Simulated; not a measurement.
# AlN (P6_3mc): V_N, q = +1, part 2 of 2

One charge state (+1) of a vacancy in AlN (P6_3mc), run in a cell of 72 host atoms with 1 N taken out.

Plane-wave PAW DFT, PBEsol and HSE06; relaxation and single points of a defect supercell at fixed charge in a uniform background.

So far. Step 3 (Single point on the relaxed structure): Under PBEsol at the zone centre alone the largest force component on this structure is 0.18 eV/Å, so it isn't at rest in these settings. Filled and empty levels lie 4.00 eV apart.

## (4) Single point

Level of this step: plane-wave PAW DFT, PBEsol; single point of a supercell at fixed charge in a uniform background; PAW set soft_1.

This run also reports how far each state near the gap is spread.

The sampling is now one point at (¼, ¼, ¼).

File qp1.quarter/input.yaml:

```yaml
crystal:
  checkpoint: "../qp1.relax.run"
  host: checkpoint
total_charge: 1
basis:
  ecutwfc: 420
  xc_grid: 2
hamiltonian:
  xc: pbesol
  pseudopotentials: { kind: paw, paw: { folder: soft_1 }, xc_functional: pbe }
kpoints:
  mp_grid: { grid: [1, 1, 1], shift: [0.25, 0.25, 0.25] }
scf:
  occupations: { method: fixed }
  max_iter: 60
output:
  forces: true
  charged_corrections:
    epsilon: [4.49, 4.49, 4.72]
    static_epsilon: [8.15, 8.15, 9.65]
    defect_position: [0.555556, 0.444444, 0.440482]
  eigenvalues: true
  eigenstates: { localisation: true }
  populations: true
checkpoint:
  read: "../qp1.relax.run"
  write: "../qp1.quarter.run"
  compress: false
  write_wavefunctions: false
  write_every: 100000
```

Launch:

```console
> dft run input.yaml --threads 8 --pin off --max-ram 18841MiB --backend cpu --events-out ev --progress --plain --runs-dir out
```

Numbers of over 12 decimals in the logs are rounded to 6 here.

Log:

```text
[...]
Crystal: 71 atoms, lattice volume = 753.149 Å³
Basis set: ecut = 420 eV, 14757 PW (Γ), exchange–correlation on 128×128×144 points (8 copies of the dense FFT grid, shifted against one another)
Bands: 212, of which v1, the nominal top of the filled ones, is band 141 counted from 1 (140 counted from 0)
Symmetry: 1 space group operations
[...]
k-points: 1
[...]
SCF iter   1: F=—  HF=-32241.587574 eV  |F-HF|=—  |Δ(HF+E_count)|=         —  Δρ=2.97e-6  dr2=6.55e-8  ethr=7.35e-11  ⟨swp⟩=3.0  Hψ=491  notcnv=0
[...]
SCF iter   2: F=-32241.587574 eV  HF=-32241.587574 eV  |F-HF|=6.29e-10  |Δ(HF+E_count)|=   8.26e-9  Δρ=1.30e-6  dr2=1.18e-8  ethr=2.32e-11  ⟨swp⟩=3.0  Hψ=496  notcnv=0
SCF 1 converged in 2 iterations: F = -32241.587574 eV  dr2 = 1.18e-8
[...]
SCF converged after 2 iterations
Free energy (F): -32241.587574 eV
[...]
atom  35  N     -0.00005425    -0.00097871     0.00174240
  [... 3 atoms left out ...]
  atom  39  N     -0.00028574     0.00015350    -0.00116905
  [... 17 atoms left out ...]
  atom  57  Al    -0.00023822    -0.00025557    -0.00110814
  [... 1 atom left out ...]
  atom  59  N     -0.00243597    -0.00037177     0.00218338
  [... 3 atoms left out ...]
  atom  63  N     -0.00049466     0.00018839    -0.00063936
  [... 8 atoms left out ...]
  max |Σ_I F_I| component: 4.53e-5 eV/Å
[...]
--- Band table (eV) ---
[...]
--- Löwdin populations: 71 sites ---
  site symbol       q [e]
     0     Al      1.9364
     1     Al      1.9380
  [... 23 atoms left out ...]
    25     Al      2.0974
  [... 1 atom left out ...]
    27      N      5.9781
  [... 3 atoms left out ...]
    31      N      5.9760
    32     Al      2.0856
    33     Al      2.1109
    34      N      5.9792
  [... 3 atoms left out ...]
    38      N      5.9764
  [... 17 atoms left out ...]
    56     Al      2.0988
  [... 1 atom left out ...]
    58      N      5.9783
  [... 3 atoms left out ...]
    62      N      5.9759
  [... 8 atoms left out ...]
  spilling = 0.007725 (of n_electrons = 282.000000)
[key lines of the parts left out:]
Fermi energy:    7.283048 eV
```

It took 3.5 s on 8 threads of Arm Neoverse V2, shared host; peak memory 1.1 GiB; 24 s of CPU time.

States next to the filling edge at the first k-point, on the run's own zero (eigenstates.tsv). The participation number counts the atoms that a state is spread over, of 71; bands count from 0.

```csv
spin,band,energy (eV),occupation,participation,largest share on,share
both,135,6.333,2.00,38.2,N62,0.06
both,136,6.449,2.00,40.7,N38,0.06
both,137,6.513,2.00,38.8,N23,0.05
both,138,6.574,2.00,37.3,N23,0.05
both,139,6.669,2.00,38.8,N54,0.05
both,140,7.283,2.00,14.0,Al34,0.13
both,141,10.695,0.00,11.0,Al57,0.18
both,142,10.918,0.00,13.7,Al33,0.17
both,143,10.932,0.00,12.9,Al34,0.17
both,144,12.102,0.00,67.1,Al10,0.02
both,145,12.132,0.00,67.0,Al57,0.02
```

Under PBEsol at one point at (¼, ¼, ¼), the highest filled state is spread over 14 of 71 atoms, and the lowest empty one, 3.41 eV above it, is spread over 11 of 71 atoms.

Löwdin populations of the atoms near the centre, and their excess over far atoms of the same element, which can also hold differences between inequivalent host sites (the log counts sites from 0):

```csv
atom,distance from the centre (Å),electrons,excess
Al26,1.93,2.097,0.160
Al57,1.93,2.099,0.161
Al34,1.94,2.111,0.173
Al33,1.98,2.086,0.148
N32,3.05,5.976,-0.009
N63,3.05,5.976,-0.009
N28,3.06,5.978,-0.007
N59,3.06,5.978,-0.007
```

## (5) Single point

Defect states can disperse in a cell of this size, so the energy is taken again at a 2×2×2 shifted mesh, on the relaxed structure.

The sampling is now a 2×2×2 shifted mesh.

qp1.mesh/input.yaml, as its differences from qp1.quarter/input.yaml of step 4:

```diff
@@ -11,3 +11,3 @@
 kpoints:
-  mp_grid: { grid: [1, 1, 1], shift: [0.25, 0.25, 0.25] }
+  mp_grid: { grid: [2, 2, 2], shift: [0.5, 0.5, 0.5] }
 scf:
@@ -22,7 +22,5 @@
   eigenvalues: true
-  eigenstates: { localisation: true }
-  populations: true
 checkpoint:
   read: "../qp1.relax.run"
-  write: "../qp1.quarter.run"
+  write: "../qp1.mesh.run"
   compress: false
```

Log:

```text
[...]
Crystal: 71 atoms, lattice volume = 753.149 Å³
Basis set: ecut = 420 eV, 14757 PW (Γ), exchange–correlation on 128×128×144 points (8 copies of the dense FFT grid, shifted against one another)
Bands: 212, of which v1, the nominal top of the filled ones, is band 141 counted from 1 (140 counted from 0)
Symmetry: 1 space group operations
[...]
k-points: 4 of 8 (time reversal used)
[...]
SCF iter   7: F=-32240.685514 eV  HF=-32240.685514 eV  |F-HF|=7.17e-9  |Δ(HF+E_count)|=   3.57e-8  Δρ=1.71e-6  dr2=2.21e-8  ethr=3.55e-11  ⟨swp⟩=17.0  Hψ=5468  notcnv=0
SCF 1 converged in 7 iterations: F = -32240.685514 eV  dr2 = 2.21e-8
[...]
SCF converged after 7 iterations
Free energy (F): -32240.685514 eV
[...]
Internal energy: -32240.685514 eV  (E = F + TS)
E sigma→0 (E₀):  -32240.685514 eV
Fermi energy:    7.284059 eV
[...]
--- Forces (eV/Å), atoms counted from 1 ---
  atom   1  Al     0.03165397    -0.01024945    -0.06551385
  atom   2  Al    -0.05566685     0.04191029    -0.01134930
  [... 23 atoms left out ...]
  atom  26  Al     0.02895545     0.00278888     0.02264149
  [... 1 atom left out ...]
  atom  28  N     -0.03751543     0.02591864     0.00710761
  [... 3 atoms left out ...]
  atom  32  N     -0.03258746     0.00937152     0.03270241
  atom  33  Al     0.03767711    -0.01728525    -0.04062473
  atom  34  Al    -0.03607273     0.02058156    -0.02181131
  atom  35  N     -0.03504456     0.02099042     0.03767534
  [... 3 atoms left out ...]
  atom  39  N     -0.03490143     0.02075895     0.00916420
  [... 17 atoms left out ...]
  atom  57  Al     0.01491529    -0.02553930     0.02372110
  [... 1 atom left out ...]
  atom  59  N     -0.04114729     0.01410996     0.00167446
  [... 3 atoms left out ...]
  atom  63  N     -0.02849567     0.02460047     0.02381473
  [... 8 atoms left out ...]
  max |Σ_I F_I| component: 9.25e-5 eV/Å
[...]
--- Band table (eV) ---
[...]
[... further k-points left out ...]
```

Elapsed: 16 s, on 8 threads; peak memory 3.1 GiB.

Under PBEsol at a 2×2×2 shifted mesh the largest force component on this structure is 0.08 eV/Å. Filled and empty levels lie 3.41 eV apart.

## (6) Levels and charges at this geometry, HSE06

Exact exchange opens the gap and lessens the self-interaction that spreads bound carriers; this run is a single point, since a relaxation would cost many times more. This run also reports how far each state near the gap is spread.

The sampling is now the zone centre alone.

File qp1.hyb/input.yaml:

```yaml
crystal:
  checkpoint: "../qp1.relax.run"
  host: checkpoint
total_charge: 1
basis:
  ecutwfc: 420
  xc_grid: 2
hamiltonian:
  xc: hse06
  pseudopotentials: { kind: paw, paw: { folder: soft_1 } }
kpoints:
  mp_grid: { grid: [1, 1, 1] }
scf:
  occupations: { method: fixed }
  max_iter: 60
output:
  forces: true
  charged_corrections:
    epsilon: [4.49, 4.49, 4.72]
    static_epsilon: [8.15, 8.15, 9.65]
    defect_position: [0.555556, 0.444444, 0.440482]
  eigenvalues: true
  eigenstates: { localisation: true }
  populations: true
checkpoint:
  read: "../qp1.relax.run"
  write: "../qp1.hyb.run"
  compress: false
  write_wavefunctions: false
  write_every: 100000
```

Log:

```text
[...]
Warning: checkpoint.read: hamiltonian.xc differs: saved pbesol, current hse06; the SCF iterates under this deck's functional from the saved state
[...]
exact exchange: scf.exx.singularity resolves to wigner_seitz, which cuts the screened interaction at the faces of the exchange supercell's Wigner-Seitz cell, so that each pair interacts once, at the shortest of its separations (the periodic images that this [...]
[...]
davidson cushion auto → on  (no smearing: the cushion is to keep the highest requested band from converging to the state above it; pin scf.eigensolver.cushion to override)
Crystal: 71 atoms, lattice volume = 753.149 Å³
Basis set: ecut = 420 eV, 14757 PW (Γ), exchange–correlation on 128×128×144 points (8 copies of the dense FFT grid, shifted against one another)
Bands: 212, of which v1, the nominal top of the filled ones, is band 141 counted from 1 (140 counted from 0)
Symmetry: 1 space group operations
[...]
k-points: 1
[...]
atom  35  N      0.02354754    -0.01300010     0.11604134
  [... 3 atoms left out ...]
  atom  39  N     -0.01921076     0.01196570     0.02372454
  [... 17 atoms left out ...]
  atom  57  Al     0.22039447     0.08746309     0.11318674
  [... 1 atom left out ...]
  atom  59  N     -0.09917100    -0.01970807     0.07788825
  [... 3 atoms left out ...]
  atom  63  N     -0.04156887     0.01639923     0.04033413
  [... 8 atoms left out ...]
  max |Σ_I F_I| component: 8.17e-5 eV/Å
[...]
--- Band table (eV) ---
[...]
--- Löwdin populations: 71 sites ---
  site symbol       q [e]
     0     Al      1.8586
     1     Al      1.8593
  [... 23 atoms left out ...]
    25     Al      2.0474
  [... 1 atom left out ...]
    27      N      6.0494
  [... 3 atoms left out ...]
    31      N      6.0465
    32     Al      2.0040
    33     Al      2.0517
    34      N      6.0501
  [... 3 atoms left out ...]
    38      N      6.0466
  [... 17 atoms left out ...]
    56     Al      2.0477
  [... 1 atom left out ...]
    58      N      6.0494
  [... 3 atoms left out ...]
    62      N      6.0464
  [... 8 atoms left out ...]
  spilling = 0.008570 (of n_electrons = 282.000000)
[key lines of the parts left out:]
Free energy (F): -32907.973699 eV
Fermi energy:    6.351410 eV
```

The job ended after 28 s (8 threads; peak memory 1.8 GiB; 3.3 min of CPU time).

Under HSE06 at the zone centre alone the largest force component on this structure is 0.34 eV/Å, so it isn't at rest in these settings.

Under HSE06 at the zone centre alone, the highest filled state is spread over 11 of 71 atoms, and the lowest empty one, 5.04 eV above it, is spread over 11 of 71 atoms.

## (7) Single point

Exact exchange opens the gap and lessens the self-interaction that spreads bound carriers; this run is a single point, since a relaxation would cost many times more.

The sampling is now one point at (¼, ¼, ¼).

qp1.hybq/input.yaml, as its differences from qp1.hyb/input.yaml of step 6:

```diff
@@ -11,3 +11,3 @@
 kpoints:
-  mp_grid: { grid: [1, 1, 1] }
+  mp_grid: { grid: [1, 1, 1], shift: [0.25, 0.25, 0.25] }
 scf:
@@ -22,7 +22,5 @@
   eigenvalues: true
-  eigenstates: { localisation: true }
-  populations: true
 checkpoint:
   read: "../qp1.relax.run"
-  write: "../qp1.hyb.run"
+  write: "../qp1.hybq.run"
   compress: false
```

Log:

```text
[...]
Warning: kpoints.mp_grid.shift: disabling space-group detection — at a shift other than 0 and half a step a hybrid functional's run that is held to the crystal's symmetry can end above its lowest state, and by default nothing tells of it, so the full k-mesh [...]
[...]
Crystal: 71 atoms, lattice volume = 753.149 Å³
Basis set: ecut = 420 eV, 14757 PW (Γ), exchange–correlation on 128×128×144 points (8 copies of the dense FFT grid, shifted against one another)
Bands: 212, of which v1, the nominal top of the filled ones, is band 141 counted from 1 (140 counted from 0)
Symmetry: 1 space group operations
k-points: 1
[...]
SCF iter   4: F=-32894.691235 eV  HF=-32894.691594 eV  |F-HF|=3.59e-4  |Δ(HF+E_count)|=   1.66e-4  Δρ=2.71e-4  dr2=6.35e-4  ethr=6.54e-7  ⟨swp⟩=4.0  Hψ=564  notcnv=0
SCF 1 stopped early in 4 iterations: F = -32894.691235 eV  dr2 = 6.35e-4
[...]
Frozen-core exchange: fock
[...]
Internal energy: -32911.286558 eV  (E = F + TS)
E sigma→0 (E₀):  -32911.286558 eV
Fermi energy:    6.710813 eV
[...]
--- Forces (eV/Å), atoms counted from 1 ---
  atom   1  Al    -0.00310114    -0.00573136    -0.01245337
  atom   2  Al    -0.01537133     0.00274203     0.00745715
  [... 23 atoms left out ...]
  atom  26  Al     0.00622970    -0.19451861     0.06980073
  [... 1 atom left out ...]
  atom  28  N     -0.00397277     0.05297591     0.02737621
  [... 3 atoms left out ...]
  atom  32  N     -0.00277936     0.01811873    -0.04814721
  atom  33  Al     0.00356188     0.00032088    -0.19906356
  atom  34  Al    -0.17252281     0.09994989     0.06677223
  atom  35  N      0.04163285    -0.02418642     0.03034589
  [... 3 atoms left out ...]
  atom  39  N      0.01516832    -0.00884928    -0.05303937
  [... 17 atoms left out ...]
  atom  57  Al     0.17324214     0.09351542     0.07087082
  [... 1 atom left out ...]
  atom  59  N     -0.04819854    -0.02517241     0.02622577
  [... 3 atoms left out ...]
  atom  63  N     -0.01950434    -0.00678740    -0.05121279
  [... 8 atoms left out ...]
  max |Σ_I F_I| component: 1.08e-4 eV/Å
[...]
--- Band table (eV) ---
[...]
[key lines of the parts left out:]
Free energy (F): -32911.286558 eV
```

Run time: 62 s. Hardware: 8 threads; peak memory 2 GiB.

Under HSE06 at one point at (¼, ¼, ¼) the largest force component on this structure is 0.20 eV/Å, so it isn't at rest in these settings. Filled and empty levels lie 4.45 eV apart, against 3.41 eV under PBEsol at the same k-points.

From the caveats of place-levels on the HSE06 run of this state at one point at (¼, ¼, ¼), each cut to its opening words:

- charge +1: how wide its charge is, is not read beside other atoms or cores, and a band state would take no correction

## (8) Outcome

| Item | Value |
| --- | --- |
| charge | +1 |
| total moment | none, the run has no spin polarisation |
| energy gained in the first finished relaxation of this state as set up | 1.40 eV, from the randomly displaced start |
| largest displacement from the ideal sites (PBEsol) | 0.07 Å |
| atoms nearest to the centre (PBEsol) | Al 1.93, Al 1.93, Al 1.94, Al 1.98, N 3.05, N 3.05, N 3.06, N 3.06, N 3.06, N 3.06, Al 3.09, N 3.10, N 3.10, N 3.11 Å |
| correction by place-levels, image charge and alignment (HSE06) | 0.15 eV |
| highest filled state at the first k-point (PBEsol, one point at (¼, ¼, ¼)) | spread over 14 of 71 atoms |
| lowest empty state at the first k-point (PBEsol, one point at (¼, ¼, ¼)) | 3.41 eV above it, spread over 11 of 71 atoms |
| highest filled state at the first k-point (HSE06, zone centre alone) | spread over 11 of 71 atoms |
| lowest empty state at the first k-point (HSE06, zone centre alone) | 5.04 eV above it, spread over 11 of 71 atoms |

**Reading.** At charge +1 the cell relaxes by 1.40 eV from its start (a figure that depends in part on that start) in its first finished relaxation; after the last one (PBEsol) atoms stand up to 0.07 Å from the ideal sites; at the first k-point (PBEsol, one point at (¼, ¼, ¼)) the highest filled state is spread over 14 of 71 atoms and the lowest empty one lies 3.41 eV above it. place-levels (HSE06) holds charge +1 at 0 μB, and puts (+1/0) at 4.15 eV above the valence top, with a gap of 5.55 eV. The energy fell by 1.403 eV from the randomly displaced start; against the sites as typed, Al33 ends farthest off, by 0.07 Å, once the mean shift is taken out. Under PBEsol at the zone centre alone the largest force component on this structure is 0.18 eV/Å, so it isn't at rest in these settings. Under HSE06 at the zone centre alone the largest force component on this structure is 0.34 eV/Å, so it isn't at rest in these settings. What this leaves open (PBEsol results): one k-point off the zone centre stands for the whole zone; PBEsol makes the gap too small and tends to spread out bound carriers.

[Logs are printed without paths, hosts, clocks, repeated set-up lines and the standing remarks that a program may print on its own settings, such as how far it seeks lower states.]

[Hosts, paths, dates, database ids (printed as entryN), source tags and the programs' standing remarks are cut or masked in the printed files.]

[A defect's name tells the site on which it was built; relaxed atoms can leave that site.]

[For some hosts the program warned that the k-mesh of the response run may be too coarse for force constants and the static dielectric constant; such warnings are not shown here.]
